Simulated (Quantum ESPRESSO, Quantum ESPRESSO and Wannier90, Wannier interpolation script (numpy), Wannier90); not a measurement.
**Ir: intrinsic spin Hall effect**

Wanted: a Wannier model of Ir with spin–orbit coupling and its spin Hall conductivity.

Calculated with Quantum ESPRESSO and Wannier90; PBE, plane waves, spinors with spin–orbit coupling; Wannier interpolation.

The database entry behind the starting cell differs from later determinations by our own check (0.1 to 0.3 % short, probably kX units), so it need not match the best structure at ambient conditions.

## 1. The structure

Symmetry: Fm-3m, No. 225, cubic system. The conventional cell has a = 3.831 Å, b = 3.831 Å, c = 3.831 Å, α = 90.00°, β = 90.00°, γ = 90.00°. Nearest to Ir lie 12 Ir at 2.71 Å.

The cell is taken from the Crystallography Open Database. 

## 2. The state with spin–orbit coupling

A spin Hall current needs spin–orbit coupling here, so the states are spinors from the start. The run fixes the density and the energy scale for the windows of the Wannier step.

Input file scf.in:

```
&control
  calculation = 'scf', prefix = 'w', outdir = './tmp', pseudo_dir = './pseudo'
/
&system
  ibrav = 0, nat = 1, ntyp = 1
  ecutwfc = 58
  occupations = 'smearing', smearing = 'fd', degauss = 0.003675
  nbnd = 29
  noncolin = .true., lspinorb = .true.
/
&electrons
  conv_thr = 1e-09, mixing_beta = 0.4, mixing_mode = 'plain', electron_maxstep = 100
/
CELL_PARAMETERS angstrom
 0.00000000 1.91560000 1.91560000
 1.91560000 0.00000000 1.91560000
 1.91560000 1.91560000 0.00000000
ATOMIC_SPECIES
 Ir 1.0 Ir.upf
ATOMIC_POSITIONS crystal
 Ir 0.00000000 0.00000000 0.00000000
K_POINTS automatic
 9 9 9 0 0 0
```

On the command line:

```sh
OMP_NUM_THREADS=1 mpirun -n 4 pw.x -nk 4 -in scf.in > scf.out
```

What it wrote:

```text
[excerpt: banner, timings and solver notes left out]
Program PWSCF v.7.5 starts
     bravais-lattice index     =            0
     lattice parameter (alat)  =       5.1194  a.u.
     unit-cell volume          =      94.8727 (a.u.)^3
     number of atoms/cell      =            1
     number of atomic types    =            1
     number of electrons       =        17.00
     number of Kohn-Sham states=           29
     kinetic-energy cutoff     =      58.0000  Ry
     charge density cutoff     =     232.0000  Ry
     scf convergence threshold =      1.0E-09
     mixing beta               =       0.4000
     number of iterations used =            8  plain     mixing
     Exchange-correlation= PBE
                           (   1   4   3   4   0   0   0)
     Non magnetic calculation with spin-orbit
     celldm(1)=   5.119396  celldm(2)=   0.000000  celldm(3)=   0.000000
     celldm(4)=   0.000000  celldm(5)=   0.000000  celldm(6)=   0.000000
     crystal axes: (cart. coord. in units of alat)
               a(1) = (   0.000000   0.707107   0.707107 )
               a(2) = (   0.707107   0.000000   0.707107 )
               a(3) = (   0.707107   0.707107   0.000000 )
     reciprocal axes: (cart. coord. in units 2 pi/alat)
               b(1) = ( -0.707107  0.707107  0.707107 )
               b(2) = (  0.707107 -0.707107  0.707107 )
               b(3) = (  0.707107  0.707107 -0.707107 )
     PseudoPot. # 1 for Ir read from file:
     ./pseudo/Ir.upf
     Pseudo is Norm-conserving + core correction, Zval = 17.0
     Generated using ONCVPSP code by D. R. Hamann
     atomic species   valence    mass     pseudopotential
     Ir               17.00     1.00000     Ir( 1.00)
     48 Sym. Ops., with inversion, found
   Cartesian axes
     site n.     atom                  positions (alat units)
         1        Ir     tau(   1) = (   0.0000000   0.0000000   0.0000000  )
     number of k points=    35  Fermi-Dirac smearing, width (Ry)=  0.0037
                       cart. coord. in units 2pi/alat
        k(    1) = (   0.0000000   0.0000000   0.0000000), wk =   0.0013717
        k(    2) = (   0.0785674   0.0785674  -0.0785674), wk =   0.0109739
        k(    3) = (   0.1571348   0.1571348  -0.1571348), wk =   0.0109739
        k(    4) = (   0.2357023   0.2357023  -0.2357023), wk =   0.0109739
        k(    5) = (   0.3142697   0.3142697  -0.3142697), wk =   0.0109739
        k(    6) = (   0.1571348   0.0000000  -0.0000000), wk =   0.0082305
        k(    7) = (   0.2357023   0.0785674  -0.0785674), wk =   0.0329218
        k(    8) = (   0.3142697   0.1571348  -0.1571348), wk =   0.0329218
[... cut ...]
    26.7120  26.7120  31.9651  31.9651  34.0303  34.0303  38.8142  38.8142
    41.9243  41.9243  46.7985  46.7985  51.7731
          k = 0.0000-0.3143 0.4714 (   702 PWs)   bands (ev):
   -66.5373 -66.5373 -33.4317 -33.4317 -20.1111 -20.1111 -19.7961 -19.7961
    20.3391  20.3391  20.7098  20.7098  20.8784  20.8784  24.3715  24.3715
    25.7535  25.7535  30.0643  30.0643  36.8208  36.8208  38.8838  38.8838
    42.9975  42.9975  47.9163  47.9163  49.3780
          k =-0.0786-0.5500 0.7071 (   709 PWs)   bands (ev):
   -66.5265 -66.5265 -33.4606 -33.4606 -20.1786 -20.1786 -19.8549 -19.8549
    18.7496  18.7496  19.2631  19.2631  23.9284  23.9284  26.1271  26.1271
    27.4186  27.4186  30.4338  30.4338  35.7127  35.7127  37.7065  37.7065
    39.8405  39.8405  49.1038  49.1038  50.4411
          k =-0.0000-0.4714 0.6285 (   713 PWs)   bands (ev):
   -66.5248 -66.5248 -33.4655 -33.4655 -20.1618 -20.1618 -19.8985 -19.8985
    19.2335  19.2335  19.9523  19.9523  22.8456  22.8456  25.1392  25.1392
    27.4037  27.4037  33.0213  33.0213  33.8395  33.8395  37.2847  37.2847
    40.1036  40.1036  48.9010  48.9010  52.4611
          k =-0.0786-0.3928 0.7071 (   710 PWs)   bands (ev):
   -66.5257 -66.5257 -33.4630 -33.4630 -20.1372 -20.1372 -19.9146 -19.9146
    19.8067  19.8067  20.6693  20.6693  21.4735  21.4735  24.5945  24.5945
    27.3815  27.3815  32.6961  32.6961  35.4166  35.4166  36.4823  36.4823
    40.1776  40.1776  50.0216  50.0216  50.5629
     the Fermi energy is    26.1486 ev
!    total energy              =    -230.71653720 Ry
     estimated scf accuracy    <          5.8E-10 Ry
     smearing contrib. (-TS)   =      -0.00024407 Ry
     internal energy E=F+TS    =    -230.71629314 Ry
     The total energy is F=E-TS. E is the sum of the following terms:
     one-electron contribution =     -32.81214012 Ry
     hartree contribution      =      28.99236144 Ry
     xc contribution           =     -43.87993797 Ry
     ewald contribution        =    -183.01657649 Ry
     convergence has been achieved in   7 iterations
     XML data file, charge density, pseudopotentials, collected wavefunctions
     Called by init_run:
     Called by electrons:
     Called by c_bands:
     Called by *egterg:
     Called by h_psi:
                                        0.00s GPU  (     298 calls)
     General routines
     Parallel routines
=------------------------------------------------------------------------------=
   JOB DONE.
=------------------------------------------------------------------------------=
=------------------------------------------------------------------------------=
   JOB DONE.
=------------------------------------------------------------------------------=
```

Run time: 4.5 s. Hardware: 4 MPI ranks of Intel Xeon Platinum 8488C (Sapphire Rapids), shared host.

Read from the output:

| Property | Result |
| --- | --- |
| Fermi energy | 26.15 eV |

The run, held to time reversal, converged; its Fermi energy lies at 26.15 eV on this program's zero.

## 3. States along a path

A path that lies mostly off the mesh serves as the test of the interpolation.

Input file bands.in:

```
&control
  calculation = 'bands', prefix = 'w', outdir = './tmp', pseudo_dir = './pseudo', verbosity = 'low'
/
&system
  ibrav = 0, nat = 1, ntyp = 1
  ecutwfc = 58
  occupations = 'smearing', smearing = 'fd', degauss = 0.003675
  nbnd = 29
  noncolin = .true., lspinorb = .true.
/
&electrons
  conv_thr = 1e-09, mixing_beta = 0.4, mixing_mode = 'plain', electron_maxstep = 100, diago_full_acc = .true.
/
CELL_PARAMETERS angstrom
 0.00000000 1.91560000 1.91560000
 1.91560000 0.00000000 1.91560000
 1.91560000 1.91560000 0.00000000
ATOMIC_SPECIES
 Ir 1.0 Ir.upf
ATOMIC_POSITIONS crystal
 Ir 0.00000000 0.00000000 0.00000000
K_POINTS crystal_b
6
 0.00000000 0.00000000 0.00000000 10
 0.50000000 0.00000000 0.50000000 10
 0.62500000 0.25000000 0.62500000 10
 0.37500000 0.37500000 0.75000000 10
 0.00000000 0.00000000 0.00000000 10
 0.50000000 0.50000000 0.50000000 10
```

On the command line:

```sh
OMP_NUM_THREADS=1 mpirun -n 4 pw.x -nk 4 -in bands.in > bands.out
```

What it wrote:

```text
[excerpt: banner, timings and solver notes left out]
[banner, memory and clock lines left out]
     bravais-lattice index     =            0
     lattice parameter (alat)  =       5.1194  a.u.
     unit-cell volume          =      94.8727 (a.u.)^3
     number of atoms/cell      =            1
     number of atomic types    =            1
     number of electrons       =        17.00
     number of Kohn-Sham states=           29
     kinetic-energy cutoff     =      58.0000  Ry
     charge density cutoff     =     232.0000  Ry
     Exchange-correlation= PBE
[...]
26.7158  26.7158  27.2798  27.2798  34.0747  34.0747  39.5061  39.5061
    44.9026  44.9026  46.0873  46.0873  55.2321
          k = 0.3536 0.3536 0.3536 (   718 PWs)   bands (ev):
   -66.5467 -66.5467 -33.4089 -33.4089 -20.1851 -20.1851 -19.5974 -19.5974
    17.9506  17.9506  21.6543  21.6543  22.5183  22.5183  25.2062  25.2062
    26.8147  26.8147  27.4056  27.4056  33.5766  33.5766  39.3546  39.3546
    44.6089  44.6089  45.7944  45.7944  55.6613
     XML data file, pseudopotentials, collected wavefunctions
                                        0.00s GPU  (     428 calls)
                                        0.00s GPU  (     428 calls)
```

Run time: 5.7 s. Hardware: 4 MPI ranks.

## 4. States on the Wannier mesh

This interface needs every point of a uniform mesh, without symmetry, and many empty states for the outer window.

Input file nscf.in:

```
&control
  calculation = 'nscf', prefix = 'w', outdir = './tmp', pseudo_dir = './pseudo', verbosity = 'low'
/
&system
  ibrav = 0, nat = 1, ntyp = 1
  ecutwfc = 58
  occupations = 'smearing', smearing = 'fd', degauss = 0.003675
  nbnd = 46
  noncolin = .true., lspinorb = .true.
  nosym = .true., noinv = .true.
/
&electrons
  conv_thr = 1e-09, mixing_beta = 0.4, mixing_mode = 'plain', electron_maxstep = 100, diago_full_acc = .true.
/
CELL_PARAMETERS angstrom
 0.00000000 1.91560000 1.91560000
 1.91560000 0.00000000 1.91560000
 1.91560000 1.91560000 0.00000000
ATOMIC_SPECIES
 Ir 1.0 Ir.upf
ATOMIC_POSITIONS crystal
 Ir 0.00000000 0.00000000 0.00000000
K_POINTS crystal
216
 0.0000000000 0.0000000000 0.0000000000 0.00462963
 0.0000000000 0.0000000000 0.1666666667 0.00462963
 0.0000000000 0.0000000000 0.3333333333 0.00462963
 ... (the rest of the uniform mesh)
```

On the command line:

```sh
OMP_NUM_THREADS=1 mpirun -n 4 pw.x -nk 4 -in nscf.in > nscf.out
```

What it wrote:

```text
[excerpt: banner, timings and solver notes left out]
[banner, memory and clock lines left out]
     bravais-lattice index     =            0
     lattice parameter (alat)  =       5.1194  a.u.
     unit-cell volume          =      94.8727 (a.u.)^3
     number of atoms/cell      =            1
     number of atomic types    =            1
     number of electrons       =        17.00
     number of Kohn-Sham states=           46
     kinetic-energy cutoff     =      58.0000  Ry
     charge density cutoff     =     232.0000  Ry
[...]
Dense  grid:     5769 G-vectors     FFT dimensions: (  25,  25,  25)
     The potential is recalculated from file :
     ./tmp/w.save/charge-density
     Starting wfcs are   20 randomized atomic wfcs +   26 random wfcs
     Band Structure Calculation
     End of band structure calculation
     Number of k-points >= 100: set verbosity='high' to print the bands.
     the Fermi energy is    25.7630 ev
     (compare with:    26.1486 eV, computed in scf)
     XML data file, pseudopotentials, collected wavefunctions
                                        0.00s GPU  (    2138 calls)
                                        0.00s GPU  (    2138 calls)
```

It took 36 s on 4 MPI ranks; 2.4 min of CPU time.

## 5. The interface to Wannier90

Overlaps between neighbouring points give spreads and the position operator; the spin matrices serve the spin current.

Input file pw2wan.in:

```
&inputpp
  outdir = './tmp', prefix = 'w', seedname = 'w'
  write_mmn = .true., write_amn = .true., write_spn = .true., spn_formatted = .true.
/
```

On the command line:

```sh
OMP_NUM_THREADS=1 mpirun -n 4 pw2wannier90.x -in pw2wan.in > pw2wannier90.out
```

What it wrote:

```text
[excerpt: banner, timings and solver notes left out]
[banner, memory and clock lines left out]
     Reading nscf_save data
     ./tmp/w.save/
     IMPORTANT: XC functional enforced from input :
     Exchange-correlation= PBE
                           (   1   4   3   4   0   0   0)
     Any further DFT definition will be discarded
     Please, verify this is what you really want
     Reading collected, re-writing distributed wavefunctions
      Spin CASE ( non-collinear )
  Wannier mode is: standalone
  -----------------
  *** Reading nnkp
  -----------------
[...]
0.000000    0.000000    0.000000  1  1  1    1.000000
[... cut ...]
  *** Compute  A projections
  Number of local k points =      216
  AMN calculated
  ---------------
  *** Compute  M
  ---------------
  Number of local k points =      216
  MMN calculated
  ------------------
  *** Compute  Spin
  ------------------
  Number of local k points =      216
  SPIN calculated
  *** Orbital terms are not computed
  *** SHC terms are not computed
  ----------------
  *** Write bands
  ----------------
  *** Plot info is not printed
  *** Parity info is not printed
  ------------
  *** Stop pp
  ------------
     Internal routines:
     Internal routines:
```

Wall time 12 s (4 MPI ranks).

## 6. Wannier90

Wannier90 first disentangles the subspace, then fixes the gauge.

Input file w.win:

```
num_wann = 18
num_bands = 38
exclude_bands = 1-8
dis_win_max = 69.41
dis_froz_max = 29.15
dis_num_iter = 200
dis_conv_tol = 1e-7
dis_mix_ratio = 0.8
num_iter = 200
conv_tol = 1e-6
conv_window = 4
num_print_cycles = 50
guiding_centres = true
spinors = true
spn_formatted = true
write_u_matrices = true
begin projections
f=0.000000,0.000000,0.000000:s;p;d
end projections
begin unit_cell_cart
ang
 0.00000000 1.91560000 1.91560000
 1.91560000 0.00000000 1.91560000
 1.91560000 1.91560000 0.00000000
end unit_cell_cart
begin atoms_frac
Ir 0.00000000 0.00000000 0.00000000
end atoms_frac
mp_grid = 6 6 6
begin kpoints
 0.0000000000 0.0000000000 0.0000000000
 0.0000000000 0.0000000000 0.1666666667
 0.0000000000 0.0000000000 0.3333333333
 ... (the rest of the uniform mesh)
end kpoints
```

On the command line:

```sh
OMP_NUM_THREADS=1 mpirun -n 4 wannier90.x w > wannier90.out
```

What it wrote:

```text
[excerpt: banners, tables of k-points and intermediate centres left out]
                                    SYSTEM
                                    ------
                              Lattice Vectors (Ang)
                    a_1     0.000000   1.915600   1.915600
                    a_2     1.915600   0.000000   1.915600
                    a_3     1.915600   1.915600   0.000000
                   Unit Cell Volume:      14.05868  (Ang^3)
                        Reciprocal-Space Vectors (Ang^-1)
                    b_1    -1.640005   1.640005   1.640005
                    b_2     1.640005  -1.640005   1.640005
                    b_3     1.640005   1.640005  -1.640005
 *----------------------------------------------------------------------------*
 |   Site       Fractional Coordinate          Cartesian Coordinate (Ang)     |
 +----------------------------------------------------------------------------+
 | ir   1   0.00000   0.00000   0.00000   |    0.00000   0.00000   0.00000    |
 *----------------------------------------------------------------------------*
                                ------------
                                K-POINT GRID
                                ------------
             Grid size =  6 x  6 x  6      Total points =  216
 *---------------------------------- MAIN ------------------------------------*
 |  Number of Wannier Functions               :                18             |
 |  Number of Objective Wannier Functions     :                18             |
 |  Number of input Bloch states              :                38             |
 |  Output verbosity (1=low, 5=high)          :                 1             |
[... cut ...]
[... further iterations ...]
             <<<      Delta < 1.000E-07  over  3 iterations     >>>
             <<< Disentanglement convergence criteria satisfied >>>
        Final Omega_I    14.65990900 (Ang^2)
 +----------------------------------------------------------------------------+
 Writing checkpoint file w.chk... done
 *------------------------------- WANNIERISE ---------------------------------*
[... further iterations ...]
 +--------------------------------------------------------------------+<-- CONV
 Initial State
      0     0.252E+02     0.0000000000       25.1916204827       1.88  <-- CONV
      1    -0.138E+01     0.3509624203       23.8071922557       1.91  <-- CONV
             <<<     Delta < 1.000E-06  over  4 iterations     >>>
             <<< Wannierisation convergence criteria satisfied >>>
 Final State
  WF centre and spread    1  ( -0.000000, -0.000000,  0.000000 )     1.60375427
  WF centre and spread    2  ( -0.000000, -0.000000,  0.000000 )     1.60375427
  WF centre and spread    3  (  0.000000, -0.000000, -0.000000 )     2.01048162
  WF centre and spread    4  ( -0.000000,  0.000000, -0.000000 )     2.01048162
  WF centre and spread    5  (  0.000000,  0.000000,  0.000000 )     2.01058422
  WF centre and spread    6  (  0.000000, -0.000000,  0.000000 )     2.01058422
  WF centre and spread    7  ( -0.000000,  0.000000, -0.000000 )     2.01058422
  WF centre and spread    8  (  0.000000,  0.000000,  0.000000 )     2.01058422
  WF centre and spread    9  ( -0.000000, -0.000000,  0.000000 )     0.86325274
  WF centre and spread   10  ( -0.000000,  0.000000,  0.000000 )     0.86325274
  WF centre and spread   11  ( -0.000000, -0.000000, -0.000000 )     0.83390433
  WF centre and spread   12  (  0.000000, -0.000000, -0.000000 )     0.83390433
  WF centre and spread   13  ( -0.000000,  0.000000,  0.000000 )     0.83390433
  WF centre and spread   14  (  0.000000, -0.000000, -0.000000 )     0.83390433
  WF centre and spread   15  ( -0.000000, -0.000000,  0.000000 )     0.86325467
  WF centre and spread   16  ( -0.000000, -0.000000,  0.000000 )     0.86325467
  WF centre and spread   17  (  0.000000,  0.000000,  0.000000 )     0.83390151
  WF centre and spread   18  ( -0.000000, -0.000000, -0.000000 )     0.83390151
  Sum of centres and spreads ( -0.000000,  0.000000, -0.000000 )    23.72724380
         Spreads (Ang^2)       Omega I      =    14.659909000
        ================       Omega D      =     0.001652963
                               Omega OD     =     9.065681838
    Final Spread (Ang^2)       Omega Total  =    23.727243801
 Writing checkpoint file w.chk... done
 *---------------------------------------------------------------------------*
 |                               PLOTTING                                    |
 *---------------------------------------------------------------------------*
 *===========================================================================*
 *===========================================================================*
 All done: wannier90 exiting
```

This step gave:

- gauge-invariant spread: 14.66 Å²
- diagonal spread: 0.001653 Å²
- off-diagonal spread: 9.066 Å²
- total spread: 23.73 Å²

(Continued in part 2 of 2.)

[Logs and program files are shortened in this print: banners, set-up blocks, solver, clock and traceback lines can be left out without a mark of their own.]

[Logs are printed without paths, hosts, clocks, repeated set-up lines and the standing remarks that a program may print on its own settings, such as how far it seeks lower states.]

[Hosts, paths, dates, database ids (printed as entryN), source tags and the programs' standing remarks are cut or masked in the printed files.]

[Where a cell is said to come from a database of computed structures, the database is the Materials Project.]

[Lattice constants of own cells that a recipe calls measured were typed without a cited source.]
